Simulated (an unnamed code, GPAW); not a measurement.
BN (F-43m):

```
CELL_PARAMETERS angstrom
0.00000 1.80750 1.80750
1.80750 0.00000 1.80750
1.80750 1.80750 0.00000
ATOMIC_POSITIONS crystal
N 0.75000 0.75000 0.75000
B 0.00000 0.00000 0.00000
```

Problem. How large are the leading components of χ(2) far below the gap, by density functional theory with PBE, without spin-orbit coupling?

Solution. By program:

| component | GPAW, PBE, without local fields, mesh 14×14×14 (pm/V) | unnamed code, PBE, with local fields (pm/V) |
| --- | --- | --- |
| xyz | 5.6 | 5.5 |

Sizes are given without sign. The space group F-43m has no centre of inversion. The columns differ in physics, since local fields as a rule lower χ(2), and sums over mesh points converge slowly, so differences of tens of per cent are common.

Measured cost of this study's runs, whether or not they are used above (PBE, BN, 2 atoms), on shared hosts:

| program | run | k-mesh | cutoff | hardware | wall time |
| --- | --- | --- | --- | --- | --- |
| unnamed code | SCF and bands | 11×11×11 | 420 eV | 4 threads of AMD EPYC 9R14 (Zen 4) | 6.5 s |
| unnamed code | dielectric response | 11×11×11 | 420 eV | 4 threads of AMD EPYC 9R14 (Zen 4) | 15 s |

Each time is that of one step. Some steps read the files of earlier runs, which need not all be listed here.

[Logs are printed without paths, hosts, clocks, repeated set-up lines and the standing remarks that a program may print on its own settings, such as how far it seeks lower states.]
